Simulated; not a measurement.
# Calculated records

LiHg (Pm-3m): relaxing the cell for a phonon run. It takes space group Pm-3m (No. 221, cubic). The conventional cell has a = 3.257 Å, b = 3.257 Å, c = 3.257 Å, α = 90.00°, β = 90.00°, γ = 90.00°. Nearest to Li lie 8 Hg at 2.82 Å. Nearest to Hg lie 8 Li at 2.82 Å. Farther neighbours are not listed. The calculation used DFT PBEsol, scalar-relativistic, plane waves, PAW; PAW set soft_1, with cutoff 420 eV, 12×12×12 k-mesh, Methfessel-Paxton occupations, smearing width 0.2 eV, PAW set soft 1 in one of its runs. The space group after relaxation (within 0.01 Å) is Pm-3m and the lattice constant a is 3.257 Å. The lattice constant b is 3.257 Å. The lattice constant c is 3.257 Å and the volume per atom is 17.3 Å³. It took 3 runs, 5.1 s in all on 4 threads of Arm Neoverse V2, shared host (the runs of this entry). The forces vanish by symmetry and the pressure is 0.009 GPa, within the tolerances set. The cell now holds 17.28 Å³/atom. The relaxation keeps the symmetry of its start, so it says nothing on stability against lower symmetry. The database entry behind the starting cell differs from later determinations by our own check (0.1 to 0.3 % short, probably kX units). The runs are without spin polarisation, although the cell has an odd electron count. Spin-orbit coupling is left out, which can matter for the heavy elements here. The PAW files were made for PBE and serve the other functionals too.

[Hosts, paths, dates, database ids (printed as entryN), source tags and the programs' standing remarks are cut or masked in the printed files.]
